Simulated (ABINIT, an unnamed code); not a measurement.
# BaS: heat capacity C_V against temperature, fitted and tested on a withheld row

System: BaS, 1 Ba and 1 S in the cell, space group Fm-3m. Cell as run: a = 4.444, b = 4.444, c = 4.444 Å, angles 60.0, 60.0, 60.0°, 2 atoms.

Method: DFT LDA, scalar-relativistic, plane waves, PseudoDojo norm-conserving pseudopotentials (ABINIT 10.8.3). Settings shared by all rows: cutoff 21.5 Ha, 6×6×6 k-mesh, nonlocal form spherical harmonics, fixed occupations, 2×2×2 q-mesh, DOS mesh 12×12×12. Electron-phonon coupling alone, on the mass shell and without the expansion of the lattice, changes the 1.86 eV Kohn-Sham gap of BaS (Fm-3m) by -43 meV at 0 K and by -89 meV at 300 K, in the last sum; the other sums gave +28, -17 and -32 meV at 0 K, so the value is not converged. ABINIT PseudoDojo and the unnamed code, library NC differ by 3.1 cm⁻¹ in the root mean square and by 4.5 cm⁻¹ at most, 2.0 % of the highest mode compared (acoustic modes at Γ left out; ABINIT's values are those before the sum rule); the two use different potentials, and the cell was not relaxed for the second set. The cutoff lies under the value recommended for these files.

Harmonic thermodynamic functions per atom, summed over the density of states scaled to three modes an atom; melting is ignored.

The table, with one value held back:

| temperature (K) | heat capacity C_V (J/mol-atom/K) |
| --- | --- |
| 0 | 0.00 |
| 50 | 9.71 |
| 100 | 18.21 |
| 200 | 22.87 |
| 300 | 23.98 |
| 400 | 24.40 |
| 500 | ? |
| 600 | 24.70 |
| 700 | 24.76 |
| 800 | 24.80 |
| 900 | 24.83 |
| 1000 | 24.85 |

What heat capacity C_V should the row at temperature = 500 K hold? Fit a suitable law to the other rows.

**Law.** At high temperature the harmonic heat capacity approaches 3R as C_V = 3R (1 − Θ²/20T² + b/T⁴), a parabola in 1/T², with Θ the second-moment Debye temperature. Only rows above 0.85 × 3R are used. In symbols, C_V = c0 + c1 w + c2 w², w = 10⁴/T², with heat capacity C_V in J/mol-atom/K.

**Fit.** Least squares on 8 rows gives c0 = 24.9401, c1 = -8.8602 and c2 = 2.3115.

| temperature (K) | w | computed | fit | computed − fit |
| --- | --- | --- | --- | --- |
| 200 | 0.25 | 22.87 | 22.870 | 0.000 |
| 300 | 0.11111 | 23.98 | 23.984 | -0.004 |
| 400 | 0.0625 | 24.40 | 24.395 | 0.005 |
| 600 | 0.027778 | 24.70 | 24.696 | 0.004 |
| 700 | 0.020408 | 24.76 | 24.760 | 0.000 |
| 800 | 0.015625 | 24.80 | 24.802 | -0.002 |
| 900 | 0.012346 | 24.83 | 24.831 | -0.001 |
| 1000 | 0.01 | 24.85 | 24.852 | -0.002 |

The intercept, 24.94, stands against 3R = 24.94 J/(mol K). From the linear term, Θ = √(−20 × 10⁴ c1 / c0) = 267 K.

**Prediction.** At temperature = 500 K, w = 0.04, so the law predicts 24.589 J/mol-atom/K. The computed value is 24.59 J/mol-atom/K, within one unit of its last digit of the prediction. The row lies between fitted rows, so this is an interpolation. The miss is of the size of the rounding of the printed values.

Wall times in the study that this comes from, which may hold more runs than are used here (ABINIT, LDA, BaS, 2 atoms, k-mesh 6×6×6, cutoff 21.5 Ha), on shared hosts:

| run | q-mesh | hardware | wall time |
| --- | --- | --- | --- |
| single point | – | 2 MPI ranks of Arm Neoverse N1 | 11 s |
| phonons by linear response | 2×2×2 | 2 MPI ranks of Arm Neoverse N1 | 7.9 min |
| phonon density of states | 2×2×2 | 1 thread of Arm Neoverse N1 | 1.8 s |

Each time is that of one step. Some steps read the files of earlier runs, which need not all be listed here.

[Hosts, paths, dates, database ids (printed as entryN), source tags and the programs' standing remarks are cut or masked in the printed files.]
